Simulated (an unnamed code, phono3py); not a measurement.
# Scattering channels in BaO (Fm-3m), one at a time, part 4 of 5

Wanted: the sensitivity of κ of BaO to the choices of the transport step.

Experimental results on record:
- thermal conductivity 2.3 W/m/K near room temperature (given in “Combining the AFLOW GIBBS and Elastic Libraries to efficiently and robustly screen thermo-mechanical properties of solids”, 2017, arXiv:1611.05714)
- thermal conductivity 2.3 W/m/K near room temperature (given in “Predicting the lattice thermal conductivity of solids by solving the Boltzmann transport equation: AFLOW - AAPL an automated, accurate and efficient framework”, 2017, arXiv:1611.05481)

phono3py 4.10.0; DFT LDA, scalar-relativistic, plane waves, PAW; phono3py on the unnamed code's force constants.

So far, κ at 300 K (W/m/K): step 2 (relaxation-time solution) 3.06; step 15 (solver LBTE) 3.34; step 16 (solver RTA with coherences (SMM19)) 3.27; step 17 (delta function Gaussian, sigma 0.01 THz) 3.13; step 18 (delta function Gaussian, sigma 0.05 THz) 3.02.

The database entry behind the starting cell differs from later determinations by our own check (about 0.7 % short), so it need not match the best structure at ambient conditions.

## (19) Two-phonon phase space, third order supercell 3×3×3, supercell 6×6×6

The two-phonon density of states counts the channels open to a mode, without matrix elements.

Contents of phono3py.yaml:

```yaml
phono3py:
  version: "4.10.0"
  frequency_unit_conversion_factor: 15.633302
  symmetry_tolerance: 1.00000e-05

physical_unit:
  atomic_mass: "AMU"
  length: "angstrom"

space_group:
  type: "Fm-3m"
  number: 225
  Hall_symbol: "-F 4 2 3"

primitive_matrix:
- [  1.000000000000000,  0.000000000000000,  0.000000000000000 ]
- [  0.000000000000000,  1.000000000000000,  0.000000000000000 ]
- [  0.000000000000000,  0.000000000000000,  1.000000000000000 ]

supercell_matrix:
- [   3,   0,   0 ]
- [   0,   3,   0 ]
- [   0,   0,   3 ]

# [primitive_cell block left out]
unit_cell:
  lattice:
  - [     0.000000000000000,     2.717009006600000,     2.717009006600000 ] # a
  - [     2.717009006600000,     0.000000000000000,     2.717009006600000 ] # b
  - [     2.717009006600000,     2.717009006600000,     0.000000000000000 ] # c
  points:
  - symbol: Ba # 1
    coordinates: [  0.000000000000000,  0.000000000000000,  0.000000000000000 ]
    mass: 137.327000
    reduced_to: 1
  - symbol: O # 2
    coordinates: [  0.500000000000000,  0.500000000000000,  0.500000000000000 ]
    mass: 15.999000
    reduced_to: 2

# [supercell block left out]
phonon_supercell_matrix:
- [   6,   0,   0 ]
- [   0,   6,   0 ]
- [   0,   0,   6 ]

# [phonon_primitive_cell block left out]
# [phonon_supercell block left out]
nac:
  born_effective_charge:
  - # 1 (Ba)
    - [  2.798532131320250,  0.000000000000000,  0.000000000000000 ]
    - [  0.000000000000000,  2.798532131320250,  0.000000000000000 ]
    - [  0.000000000000000,  0.000000000000000,  2.798532131320250 ]
  - # 2 (O)
    - [ -2.798532131320250,  0.000000000000000,  0.000000000000000 ]
    - [  0.000000000000000, -2.798532131320250,  0.000000000000000 ]
    - [  0.000000000000000,  0.000000000000000, -2.798532131320250 ]
  dielectric_constant:
    - [  4.270686854825586,  0.000000000000000,  0.000000000000000 ]
    - [  0.000000000000000,  4.270686854825586,  0.000000000000000 ]
    - [  0.000000000000000,  0.000000000000000,  4.270686854825586 ]
  unit_conversion_factor: 14.399645
```

The run is started by

```bash
phono3py phono3py.yaml --mesh 23 23 23 --jdos --gp 0 --num-freq-points 80
```

What it wrote:

```text
[banner, memory and clock lines left out]
Rust backend (phonors) using rayon (16 threads).
Running in phono3py.load mode.
Spglib version 2.8.0
----------------------------- General settings -----------------------------
Run mode: jdos
HDF5 data compression filter: gzip
Crystal structure was read from "phono3py.yaml".
Supercell (dim): [3 3 3]
Phonon supercell (dim-fc2): [6 6 6]
Primitive matrix:
  [1. 0. 0.]
  [0. 1. 0.]
  [0. 0. 1.]
Spacegroup: Fm-3m (225)
Use -v option to watch primitive cell, unit cell, and supercell structures.
NAC parameters were read from "phono3py.yaml".
fc3 was read from "fc3.hdf5".
fc2 was read from "fc2.hdf5".
----------------------------- Force constants ------------------------------
Max drift of fc3: -0.00000000 (yyy) -0.00000000 (yyy) -0.00000000 (yyy)
Max drift of fc2: -0.00000000 (zz) -0.00000000 (zz)
--------------------------- Calculation settings ---------------------------
Non-analytical term correction (NAC): True
NAC unit conversion factor:  14.39964
BZ integration: Tetrahedron-method
Cutoff frequency: 0.01
Number of frequency sampling points: 80
Mesh sampling: [ 23 23 23 ]
Generating grid system ... [ 23 23 23 ]
  PRB 50, 13035(R) (1994), PRB 55, 10355 (1997)
  G-cutoff distance: 1.21, Number of G-points: 307, Lambda: 0.26
--------------------------------- Joint DOS ---------------------------------
Running harmonic phonon calculations...
======================= Grid point 0 (1/1) =======================
q-point: ( 0.00  0.00  0.00)
Number of triplets: 364
Frequency
  -0.000
  -0.000
  -0.000
   2.552
   2.552
   2.552
Tetrahedron method is used.
Calculations at 80 frequency points are divided into 8 batches.
1/8: [ 1  2  3  4  5  6  7  8  9 10]
2/8: [11 12 13 14 15 16 17 18 19 20]
3/8: [21 22 23 24 25 26 27 28 29 30]
4/8: [31 32 33 34 35 36 37 38 39 40]
5/8: [41 42 43 44 45 46 47 48 49 50]
6/8: [51 52 53 54 55 56 57 58 59 60]
7/8: [61 62 63 64 65 66 67 68 69 70]
8/8: [71 72 73 74 75 76 77 78 79 80]
JDOS is written into "jdos-m232323-g0.dat".
```

It took 5.6 s on 16 threads of Arm Neoverse N1, shared host; peak memory 0.28 GiB.

Table of joint density of states at Gamma by frequency; read off at these points:

| frequency (THz) | absorption class (1/THz) | decay class (1/THz) |
| --- | --- | --- |
| 0.00 | 0.0334 | 0 |
| 0.93 | 5.20 | 0.0200 |
| 1.54 | 9.12 | 0.0725 |
| 2.47 | 5.08 | 0.285 |
| 3.40 | 3.86 | 0.867 |
| 4.32 | 3.44 | 1.88 |
| 4.94 | 2.00 | 2.07 |
| 5.87 | 1.49 | 2.64 |
| 6.79 | 1.38 | 3.74 |
| 7.72 | 1.02 | 4.66 |
| 8.34 | 0.93 | 5.42 |
| 9.26 | 0.853 | 2.34 |
| 10.19 | 0.458 | 2.51 |
| 10.81 | 0.231 | 2.37 |
| 11.73 | 0.0221 | 2.08 |
| 12.66 | 0 | 2.62 |
| 13.59 | 0 | 0.886 |
| 14.20 | 0 | 1.12 |
| 15.13 | 0 | 1.35 |
| 16.06 | 0 | 1.06 |
| 16.67 | 0 | 0.817 |
| 17.60 | 0 | 0.549 |
| 18.53 | 0 | 0.0893 |
| 19.45 | 0 | 0.0982 |
| 20.07 | 0 | 0.104 |
| 21.00 | 0 | 0.117 |
| 21.92 | 0 | 0.130 |
| 22.85 | 0 | 0.146 |
| 23.47 | 0 | 0.111 |
| 24.39 | 0 | 0 |

The joint density of states at Gamma (absorption class) has its highest peak at 1.54 THz.

## (20) Without the dipole term, third order supercell 3×3×3, supercell 6×6×6

Dropping the dipole term tests how much its part of the interpolation matters for κ.

phono3py.yaml is that of step 19.

The run is started by

```bash
phono3py phono3py.yaml --mesh 19 19 19 --br --isotope --nonac --ts 100 300 600
```

What it wrote:

```text
Rust backend (phonors) using rayon (16 threads).
Running in phono3py.load mode.
Spglib version 2.8.0
----------------------------- General settings -----------------------------
Run mode: conductivity-RTA
HDF5 data compression filter: gzip
Crystal structure was read from "phono3py.yaml".
Supercell (dim): [3 3 3]
Phonon supercell (dim-fc2): [6 6 6]
Primitive matrix:
  [1. 0. 0.]
  [0. 1. 0.]
  [0. 0. 1.]
Spacegroup: Fm-3m (225)
Use -v option to watch primitive cell, unit cell, and supercell structures.
fc3 was read from "fc3.hdf5".
fc2 was read from "fc2.hdf5".
----------------------------- Force constants ------------------------------
Max drift of fc3: -0.00000000 (yyy) -0.00000000 (yyy) -0.00000000 (yyy)
Max drift of fc2: -0.00000000 (zz) -0.00000000 (zz)
--------------------------- Calculation settings ---------------------------
BZ integration: Tetrahedron-method
Temperature:  100.0  300.0  600.0
Cutoff frequency: 0.01
Mesh sampling: [ 19 19 19 ]
Generating grid system ... [ 19 19 19 ]
fc3-r2q-transformation over three atoms: True
--------------------------- Phonon calculations ----------------------------
Running harmonic phonon calculations...
-------------------- Lattice thermal conductivity (RTA) --------------------
Running heat capacity calculations...
Running velocity calculations...
Running isotope scattering calculations with tetrahedron method...
======================= Grid point 0 (1/220) =======================
q-point: ( 0.00  0.00  0.00)
Boundary mean free path (millimeter): 1000.000
Mass variance parameters: 6.24e-05 3.36e-05
Number of triplets: 220
Frequency     group velocity (x, y, z)     |gv|
  -0.000   (   0.000    0.000    0.000)    0.000
  -0.000   (   0.000    0.000    0.000)    0.000
   0.000   (   0.000    0.000    0.000)    0.000
   2.552   (   0.000    0.000    0.000)    0.000
   2.552   (   0.000    0.000    0.000)    0.000
   2.552   (   0.000    0.000    0.000)    0.000
======================= Grid point 1 (2/220) =======================
q-point: ( 0.05  0.00  0.00)
Boundary mean free path (millimeter): 1000.000
Mass variance parameters: 6.24e-05 3.36e-05
Number of triplets: 670
Frequency     group velocity (x, y, z)     |gv|
   0.436   ( -13.793   13.793   13.793)   23.891
   0.436   ( -13.793   13.793   13.793)   23.891
   0.763   ( -25.992   25.992   25.992)   45.020
   2.797   ( -15.510   15.510   15.510)   26.864
   2.797   ( -15.510   15.510   15.510)   26.864
   5.505   (-139.683  139.683  139.683)  241.938
[217 grid points left out]
======================= Grid point 1647 (220/220) =======================
q-point: (-0.26  0.47  0.21)
Boundary mean free path (millimeter): 1000.000
Mass variance parameters: 6.24e-05 3.36e-05
Number of triplets: 1810
Frequency     group velocity (x, y, z)     |gv|
   2.906   (  10.781    2.767    0.000)   11.130
   3.426   ( -10.605   13.608    0.000)   17.252
   3.502   (   1.895  -14.072   -0.000)   14.199
   4.640   (  -1.061   -9.092   -0.000)    9.154
   4.642   ( -21.352   11.383   -0.000)   24.197
   8.007   (  -8.354    8.965    0.000)   12.253
=================== End of collection of collisions ===================
----------- Thermal conductivity (W/m-k) with tetrahedron method -----------
#  T(K)        xx         yy         zz         yz         xz         xy
  100.0       8.980      8.980      8.980      0.000      0.000     -0.000
  300.0       3.338      3.338      3.338      0.000      0.000     -0.000
  600.0       1.736      1.736      1.736      0.000      0.000     -0.000

Thermal conductivity related properties were written into
"kappa-m191919.hdf5".
Summary of calculation was written in "phono3py.yaml".
```

Wall time 27 s (16 threads); peak memory 0.28 GiB.

Numbers from this step:

* κ at 300 K: 3.338 W/m/K
* κ xx, yy, zz at 300 K: 3.338, 3.338, 3.338 W/m/K

W/m/K. Kappa, by row:

```
T (K)     xx     yy     zz  yz  xz  xy
  100   8.98   8.98   8.98   0   0   0
  300  3.338  3.338  3.338   0   0   0
  600  1.736  1.736  1.736   0   0   0
```

κ at 300 K goes from 3.06 to 3.34 W/(m K). Only the interpolation between the solved wavevectors changes, and the fewer these are, the more it matters.

## (21) A changed mass, third order supercell 3×3×3, supercell 6×6×6

Changing one mass at fixed force constants separates the effect of mass from that of bonding.

phono3py.yaml is that of step 20.

The run is started by

```bash
phono3py phono3py.yaml --mesh 19 19 19 --br --mass 137.327 8.000 --ts 100 300 600
```

What it wrote:

```text
[banner, memory and clock lines left out]
Rust backend (phonors) using rayon (16 threads).
Running in phono3py.load mode.
Spglib version 2.8.0
----------------------------- General settings -----------------------------
Run mode: conductivity-RTA
HDF5 data compression filter: gzip
Crystal structure was read from "phono3py.yaml".
Supercell (dim): [3 3 3]
Phonon supercell (dim-fc2): [6 6 6]
Primitive matrix:
  [1. 0. 0.]
  [0. 1. 0.]
  [0. 0. 1.]
Spacegroup: Fm-3m (225)
Use -v option to watch primitive cell, unit cell, and supercell structures.
NAC parameters were read from "phono3py.yaml".
fc3 was read from "fc3.hdf5".
fc2 was read from "fc2.hdf5".
----------------------------- Force constants ------------------------------
Max drift of fc3: -0.00000000 (yyy) -0.00000000 (yyy) -0.00000000 (yyy)
Max drift of fc2: -0.00000000 (zz) -0.00000000 (zz)
--------------------------- Calculation settings ---------------------------
Non-analytical term correction (NAC): True
NAC unit conversion factor:  14.39964
BZ integration: Tetrahedron-method
Temperature:  100.0  300.0  600.0
Cutoff frequency: 0.01
Mesh sampling: [ 19 19 19 ]
Generating grid system ... [ 19 19 19 ]
fc3-r2q-transformation over three atoms: True
--------------------------- Phonon calculations ----------------------------
  PRB 50, 13035(R) (1994), PRB 55, 10355 (1997)
  G-cutoff distance: 1.21, Number of G-points: 307, Lambda: 0.26
Running harmonic phonon calculations...
-------------------- Lattice thermal conductivity (RTA) --------------------
Running heat capacity calculations...
Running velocity calculations...
======================= Grid point 0 (1/220) =======================
q-point: ( 0.00  0.00  0.00)
Boundary mean free path (millimeter): 1000.000
Number of triplets: 220
Frequency     group velocity (x, y, z)     |gv|
  -0.000   (   0.000    0.000    0.000)    0.000
  -0.000   (   0.000    0.000    0.000)    0.000
  -0.000   (   0.000    0.000    0.000)    0.000
   3.513   (   0.000    0.000    0.000)    0.000
   3.513   (   0.000    0.000    0.000)    0.000
   3.513   (   0.000    0.000    0.000)    0.000
======================= Grid point 1 (2/220) =======================
q-point: ( 0.05  0.00  0.00)
Boundary mean free path (millimeter): 1000.000
Number of triplets: 670
Frequency     group velocity (x, y, z)     |gv|
   0.433   ( -13.639   13.639   13.639)   23.623
   0.433   ( -13.639   13.639   13.639)   23.623
   0.790   ( -26.865   26.865   26.865)   46.532
   3.794   ( -18.766   18.766   18.766)   32.504
   3.794   ( -18.766   18.766   18.766)   32.504
  16.711   (   0.932   -0.932   -0.932)    1.615
[217 grid points left out]
======================= Grid point 1647 (220/220) =======================
q-point: (-0.26  0.47  0.21)
Boundary mean free path (millimeter): 1000.000
Number of triplets: 1810
Frequency     group velocity (x, y, z)     |gv|
   2.884   (  10.819    2.442    0.000)   11.091
   3.449   ( -10.093   12.265    0.000)   15.884
   3.515   (   1.729  -12.868   -0.000)   12.984
   6.641   ( -22.243   15.207   -0.000)   26.945
   6.667   (  -3.025   -9.340   -0.000)    9.818
  11.250   ( -16.739   10.881   -0.000)   19.965
=================== End of collection of collisions ===================
----------- Thermal conductivity (W/m-k) with tetrahedron method -----------
#  T(K)        xx         yy         zz         yz         xz         xy
  100.0      13.358     13.358     13.358      0.000      0.000     -0.000
  300.0       4.055      4.055      4.055      0.000      0.000     -0.000
  600.0       2.122      2.122      2.122      0.000      0.000     -0.000

Thermal conductivity related properties were written into
"kappa-m191919.hdf5".
Summary of calculation was written in "phono3py.yaml".
```

It took 24 s on 16 threads; peak memory 0.28 GiB; 4.7 min of CPU time.

This step gave:

* κ at 300 K: 4.055 W/m/K
* κ xx, yy, zz at 300 K: 4.055, 4.055, 4.055 W/m/K

W/m/K. Kappa, by row:

```csv
T (K),xx,yy,zz,yz,xz,xy
100,13.36,13.36,13.36,0,0,0
300,4.055,4.055,4.055,0,0,0
600,2.122,2.122,2.122,0,0,0
```

Without isotope scattering in either run, κ at 300 K goes from 3.07 to 4.05 W/(m K).

(Continued in part 5 of 5.)

[Logs are printed without paths, hosts, clocks, repeated set-up lines and the standing remarks that a program may print on its own settings, such as how far it seeks lower states.]

[Hosts, paths, dates, database ids (printed as entryN), source tags and the programs' standing remarks are cut or masked in the printed files.]

[A step with changed settings may run another functional than the one named; its input shows which.]
